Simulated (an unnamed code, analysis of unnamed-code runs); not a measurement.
# V_H in MgH2 (P4_2/mnm), charge +1, part 2 of 2

How does the lattice of MgH2 (P4_2/mnm) respond to V_H at charge +1, and which states lie at the filling edge? The model is a cell of 72 host atoms with 1 H taken out.

unnamed code; plane-wave PAW DFT, PBEsol; relaxation and single points of a defect supercell at fixed charge in a uniform background.

So far: Starting point; Relaxation, PBEsol.

## Step 3: Single point on the relaxed structure

Level of this step: plane-wave PAW DFT, PBEsol; single point of a charged defect supercell on the structure relaxed with PBEsol (unnamed code).

This run also reports how far each state near the gap is spread.

The input, qp1.point/input.yaml:

```yaml
crystal:
  checkpoint: "../qp1.relax_smeared.run"
  host: checkpoint
total_charge: 1
basis:
  ecutwfc: 420
  xc_grid: 2
hamiltonian:
  xc: pbesol
kpoints:
  mp_grid: { grid: [1, 1, 1] }
scf:
  occupations: { method: fermi_dirac, width: 0.01 }
  max_iter: 60
output:
  forces: true
  eigenvalues: true
  charged_corrections:
    epsilon: [4.16, 4.16, 4.21]
    static_epsilon: [11.89, 11.89, 8.5]
    defect_position: [0.402228, 0.597772, 0.5]
  eigenstates: { localisation: true }
  populations: true
  band_densities: [{ bands: [v1, v1] }, { bands: [c1, c1] }]
  write_density: true
  write_potential: true
  volumetric_format: npy
checkpoint:
  read: "../qp1.relax_smeared.run"
  write: "../qp1.point.run"
  compress: false
  write_wavefunctions: false
  write_every: 100000
```

Command:

```
$ dft run input.yaml --threads 4 --pin off --max-ram 7536MiB --backend cpu --events-out ev --progress --plain --runs-dir out
```

Numbers of over 12 decimals in the logs are rounded to 6 here.

The program printed:

```text
[...]
crystal.checkpoint: the structure is that of <dir>, a `relax` run, at its step 5: its result, under pbesol at a charge of 1 e; 71 atoms read, 0 with a starting moment; crystal.structure_sha256 for this input is
[...]
Crystal: 71 atoms, lattice volume = 723.489 Å³
Basis set: ecut = 420 eV, 14111 PW (Γ), exchange–correlation on 120×120×128 points (8 copies of the dense FFT grid, shifted against one another)
Bands: 214, of which v1, the nominal top of the filled ones, is band 143 counted from 1 (142 counted from 0)
Symmetry: 1 space group operations
[...]
k-points: 1
[...]
SCF iter   1: F=—  HF=-46639.883896 eV  |F-HF|=—  |Δ(HF+E_count)|=         —  Δρ=4.55e-7  dr2=2.49e-9  ethr=2.76e-12  ⟨swp⟩=4.0  Hψ=500  notcnv=0
[...]
SCF iter   2: F=-46639.883896 eV  HF=-46639.883896 eV  |F-HF|=1.16e-9  |Δ(HF+E_count)|=   1.42e-9  Δρ=3.01e-7  dr2=1.17e-9  ethr=1.00e-12  ⟨swp⟩=6.0  Hψ=711  notcnv=0
SCF 1 converged in 2 iterations: F = -46639.883896 eV  dr2 = 1.17e-9
[...]
SCF converged after 2 iterations
Free energy (F): -46639.883896 eV
[...]
Internal energy: -46639.883896 eV  (E = F + TS)
E sigma→0 (E₀):  -46639.883896 eV
Fermi energy:    3.508477 eV
[...]
--- Forces (eV/Å), atoms counted from 1 ---
  atom   1  Mg     0.00042140    -0.00150439    -0.00098515
  atom   2  Mg     0.00228414    -0.00253773     0.00021234
  [... 22 atoms left out ...]
  atom  25  Mg     0.00463719    -0.00584227     0.00034987
  [... 1 atom left out ...]
  atom  27  H     -0.00008008    -0.00099060     0.00061745
  atom  28  H      0.00156087    -0.00029409     0.00136447
  [... 3 atoms left out ...]
  atom  32  H      0.00008315    -0.00265828    -0.00153098
  [... 1 atom left out ...]
  atom  34  H      0.00041012     0.00078633    -0.00039050
  [... 12 atoms left out ...]
  atom  47  H     -0.00215011     0.00286574     0.00118123
  [... 13 atoms left out ...]
  atom  61  Mg    -0.00007504     0.00067487    -0.00435511
  [... 2 atoms left out ...]
  atom  64  H      0.00172598    -0.00168743    -0.00191779
  [... 2 atoms left out ...]
  atom  67  Mg     0.00110079    -0.00148053     0.00494555
  [... 2 atoms left out ...]
  atom  70  H      0.00068481    -0.00129842     0.00184488
  [... 1 atom left out ...]
  max |Σ_I F_I| component: 2.46e-5 eV/Å
[...]
F Makov-Payne    = n/a  (the rows are of the electrons' constant alone; dft place-levels tells what screens the charge)
[...]
--- Band table (eV) ---
[...]
--- Löwdin populations: 71 sites ---
  site symbol       q [e]
     0     Mg      8.5628
     1     Mg      8.5599
  [... 22 atoms left out ...]
    24     Mg      8.5790
  [... 1 atom left out ...]
    26      H      1.6679
    27      H      1.6679
  [... 3 atoms left out ...]
    31      H      1.6679
  [... 1 atom left out ...]
    33      H      1.6678
  [... 12 atoms left out ...]
    46      H      1.6502
  [... 13 atoms left out ...]
    60     Mg      8.5839
  [... 2 atoms left out ...]
    63      H      1.6640
  [... 2 atoms left out ...]
    66     Mg      8.5839
  [... 2 atoms left out ...]
    69      H      1.6640
  [... 1 atom left out ...]
  spilling = 0.006686 (of n_electrons = 286.000000)
--- Band densities, each state counted as filled ---
  window                                       electrons  max residual (eV)  cut levels
  bands: [v1, v1]                               2.000000             1.5e-9           0
  bands: [c1, c1]                               2.000000             4.0e-5           0
```

Elapsed: 1.8 s, on 4 threads of Intel Xeon Platinum 8488C (Sapphire Rapids), shared host; peak memory 0.78 GiB.

States next to the filling edge at the first k-point, on the run's own zero (eigenstates.tsv). The participation number counts the atoms that a state is spread over, of 71; bands count from 0.

| spin | band | energy (eV) | occupation | participation | largest share on | share |
| --- | --- | --- | --- | --- | --- | --- |
| both | 137 | 1.564 | 2.00 | 19.9 | H22 | 0.09 |
| both | 138 | 1.583 | 2.00 | 16.6 | H3 | 0.14 |
| both | 139 | 1.617 | 2.00 | 17.4 | H32 | 0.08 |
| both | 140 | 1.643 | 2.00 | 17.6 | H63 | 0.10 |
| both | 141 | 1.663 | 2.00 | 17.8 | H59 | 0.08 |
| both | 142 | 1.665 | 2.00 | 20.6 | H71 | 0.08 |
| both | 143 | 5.345 | 0.00 | 21.0 | Mg67 | 0.10 |
| both | 144 | 6.434 | 0.00 | 58.3 | H47 | 0.02 |
| both | 145 | 6.908 | 0.00 | 34.8 | H29 | 0.06 |
| both | 146 | 6.957 | 0.00 | 51.7 | H39 | 0.03 |
| both | 147 | 6.963 | 0.00 | 51.9 | Mg48 | 0.03 |

Under PBEsol at the zone centre alone, the highest filled state is spread over 21 of 71 atoms, and the lowest empty one, 3.68 eV above it, is spread over 21 of 71 atoms.

Valence electrons by atom (Löwdin), nearest atoms first, with the excess over far atoms of the same element, which can also hold differences between inequivalent host sites (the log counts sites from 0):

| atom | distance from the centre (Å) | electrons | excess |
| --- | --- | --- | --- |
| Mg25 | 2.21 | 8.579 | 0.021 |
| Mg67 | 2.22 | 8.584 | 0.026 |
| Mg61 | 2.22 | 8.584 | 0.026 |
| H47 | 2.39 | 1.650 | -0.023 |
| H34 | 2.64 | 1.668 | -0.005 |
| H27 | 2.64 | 1.668 | -0.005 |
| H28 | 2.64 | 1.668 | -0.005 |
| H32 | 2.64 | 1.668 | -0.005 |

Smooth density of the highest filled band in the ab plane at fractional z = 0.500, through the centre, with atoms of Mg and H within 0.45 Å of it.

Values in Å⁻³, 13 rows by 16 columns, each cell a mean:
```
0.00 0.00 0.00 0.00 0.00 0.00 0.00 0.00 0.02 0.07 0.04 0.01 0.00 0.00 0.00 0.00
0.00 0.00 0.00 0.00 0.00 0.00 0.00 0.00 0.02 0.09 0.06 0.01 0.00 0.00 0.00 0.00
0.00 0.00 0.00 0.00 0.00 0.00 0.00 0.00 0.00 0.01 0.01 0.00 0.00 0.00 0.00 0.00
0.00 0.00 0.00 0.00 0.00 0.00 0.00 0.00 0.00 0.00 0.00 0.00 0.00 0.00 0.00 0.00
0.00 0.00 0.00 0.00 0.00 0.00 0.00 0.00 0.00 0.00 0.00 0.00 0.00 0.00 0.01 0.00
0.00 0.00 0.00 0.00 0.00 0.00 0.00 0.00 0.00 0.00 0.00 0.00 0.00 0.00 0.01 0.00
0.01 0.02 0.01 0.00 0.00 0.00 0.00 0.00 0.00 0.00 0.00 0.00 0.00 0.00 0.00 0.00
0.03 0.11 0.06 0.01 0.00 0.00 0.00 0.00 0.00 0.00 0.00 0.00 0.00 0.00 0.00 0.00
0.01 0.04 0.03 0.01 0.00 0.00 0.00 0.00 0.00 0.00 0.00 0.00 0.00 0.00 0.00 0.00
0.00 0.01 0.01 0.00 0.00 0.00 0.00 0.00 0.00 0.00 0.00 0.00 0.00 0.00 0.00 0.00
0.00 0.00 0.00 0.00 0.00 0.00 0.00 0.00 0.00 0.00 0.00 0.00 0.00 0.00 0.00 0.00
0.00 0.00 0.00 0.00 0.00 0.00 0.01 0.00 0.00 0.00 0.00 0.00 0.00 0.00 0.00 0.00
0.00 0.00 0.00 0.00 0.00 0.00 0.00 0.00 0.00 0.01 0.00 0.00 0.00 0.00 0.00 0.00
```
Columns run along a (9.0 Å), rows up along b (9.0 Å). Atoms in or near the plane, at fractional coordinates: Mg at (0.25, 0.25), H at (0.40, 0.10), H at (0.09, 0.40), Mg at (0.23, 0.77), H at (0.09, 0.91), Mg at (0.75, 0.25), H at (0.90, 0.10), H at (0.59, 0.41), Mg at (0.75, 0.75), H at (0.90, 0.60), H at (0.60, 0.91).

Smooth density of the lowest empty band in the ab plane at fractional z = 0.500, through the centre, with atoms of Mg and H within 0.45 Å of it.

Values in Å⁻³, 13 rows by 16 columns, each cell a mean:
```
0.000 0.000 0.000 0.000 0.000 0.000 0.001 0.001 0.000 0.003 0.003 0.001 0.000 0.000 0.000 0.000
0.000 0.000 0.001 0.000 0.000 0.001 0.002 0.001 0.000 0.003 0.004 0.001 0.000 0.001 0.001 0.001
0.000 0.000 0.001 0.009 0.004 0.013 0.015 0.010 0.004 0.001 0.000 0.001 0.000 0.001 0.001 0.001
0.000 0.000 0.001 0.006 0.019 0.049 0.047 0.034 0.019 0.007 0.001 0.001 0.000 0.001 0.002 0.001
0.001 0.000 0.003 0.016 0.045 0.073 0.080 0.069 0.044 0.017 0.003 0.000 0.000 0.002 0.010 0.005
0.001 0.001 0.003 0.013 0.035 0.064 0.089 0.092 0.060 0.020 0.002 0.000 0.000 0.002 0.013 0.007
0.000 0.000 0.001 0.006 0.018 0.039 0.061 0.064 0.035 0.007 0.003 0.003 0.001 0.000 0.001 0.001
0.001 0.005 0.002 0.001 0.005 0.012 0.019 0.016 0.005 0.028 0.031 0.015 0.005 0.001 0.000 0.000
0.001 0.003 0.002 0.000 0.001 0.001 0.001 0.001 0.004 0.024 0.033 0.018 0.005 0.001 0.000 0.000
0.000 0.000 0.000 0.000 0.001 0.000 0.000 0.000 0.003 0.009 0.012 0.004 0.004 0.002 0.001 0.000
0.000 0.000 0.001 0.000 0.000 0.001 0.002 0.001 0.000 0.001 0.002 0.001 0.003 0.005 0.006 0.002
0.000 0.001 0.001 0.001 0.001 0.005 0.017 0.006 0.001 0.000 0.000 0.001 0.002 0.007 0.017 0.004
0.000 0.001 0.001 0.000 0.001 0.002 0.006 0.004 0.001 0.000 0.000 0.000 0.001 0.001 0.003 0.001
```
Columns run along a (9.0 Å), rows up along b (9.0 Å). Atoms in or near the plane, at fractional coordinates: Mg at (0.25, 0.25), H at (0.40, 0.10), H at (0.09, 0.40), Mg at (0.23, 0.77), H at (0.09, 0.91), Mg at (0.75, 0.25), H at (0.90, 0.10), H at (0.59, 0.41), Mg at (0.75, 0.75), H at (0.90, 0.60), H at (0.60, 0.91).

Electrostatic potential energy in the ab plane at fractional z = 0.500, through the centre, with atoms of Mg and H within 0.45 Å of it. With pseudopotentials it is smooth inside the atoms' cores, unlike the true potential.

Ten even steps from '0' (-54 eV) to '9' (7 eV), each cell a mean:
```
9889999999999999999999999
9627999999999953899999999
9747888899999963899999999
9998744789999998887789999
9998300489999999851158999
9997200379999999730027999
9998522589999999840048999
9999877889999999875578999
9999999999999999998898679
9999999999999999999998249
9999999999999999999999789
9999999999999999999999999
9999999999999988999999999
9747999999999844899999999
9726999999999954899999999
9988877889999999987789999
9999731379999999852158999
9998600068999999730027999
9998610168999999840048999
9999865689999999875578999
9999988897689999988888579
9999999995279999999997249
9999999998799999999999789
9999999999999999999999999
```
Columns run along a (9.0 Å; values clipped at the 3rd and 97th percentile), rows up along b (9.0 Å). Atoms in or near the plane, at fractional coordinates: Mg at (0.25, 0.25), H at (0.40, 0.10), H at (0.09, 0.40), Mg at (0.23, 0.77), H at (0.09, 0.91), Mg at (0.75, 0.25), H at (0.90, 0.10), H at (0.59, 0.41), Mg at (0.75, 0.75), H at (0.90, 0.60), H at (0.60, 0.91).

From the caveats of place-levels on the PBEsol run of this state at the zone centre alone, each cut to its opening words:

- charge +1: its only k-point is the zone centre, where a defect's energies can be off by tenths of an eV or more
- charge +1: its displacements don't fall off away from the defect: farther atoms stand 0.051 Å off the host's places

## Step 4: What came out

```
charge                                                                 : +1
total moment                                                           : none, the run has no spin polarisation
energy gained in the first finished relaxation of this state as set up : 1.21 eV, from the randomly displaced start
largest displacement from the ideal sites                              : 0.28 Å
atoms nearest to the centre                                            : Mg 2.21, Mg 2.22, Mg 2.22, H 2.39, H 2.64, H 2.64, H 2.64, H 2.64, H 2.67, H 2.67, H 2.67, H 2.67 Å
correction by place-levels, image charge and alignment (PBEsol)        : 0.18 eV
highest filled state at the first k-point                              : spread over 21 of 71 atoms
lowest empty state at the first k-point                                : 3.68 eV above it, spread over 21 of 71 atoms
```

At charge +1 the cell relaxes by 1.21 eV from its start (a figure that depends in part on that start) in its first finished relaxation; after the last one (PBEsol) atoms stand up to 0.28 Å from the ideal sites; at the first k-point the highest filled state is spread over 21 of 71 atoms and the lowest empty one lies 3.68 eV above it. place-levels (PBEsol) holds charge +1 at 0 μB, and puts (+1/0) at 2.51 eV above the valence top, with a gap of 3.47 eV. The energy fell by 1.209 eV from the randomly displaced start; against the sites as typed, Mg25 ends farthest off, by 0.28 Å, once the mean shift is taken out. Against a neutral run at the same places, place-levels reads the difference in charge as narrow (1.37 Å where it is widest against the cell, wide from 1.55 Å); the carrier so read can be that of either run. What this leaves open: sampling at the zone centre alone can move energies of charged and open-shell states by tenths of an eV or more in cells of this size; the images are only 9.0 Å apart; PBEsol makes the gap too small and tends to spread out bound carriers.

[Logs are printed without paths, hosts, clocks, repeated set-up lines and the standing remarks that a program may print on its own settings, such as how far it seeks lower states.]

[Hosts, paths, dates, database ids (printed as entryN), source tags and the programs' standing remarks are cut or masked in the printed files.]

[A defect's name tells the site on which it was built; relaxed atoms can leave that site.]

[For some hosts the program warned that the k-mesh of the response run may be too coarse for force constants and the static dielectric constant; such warnings are not shown here.]
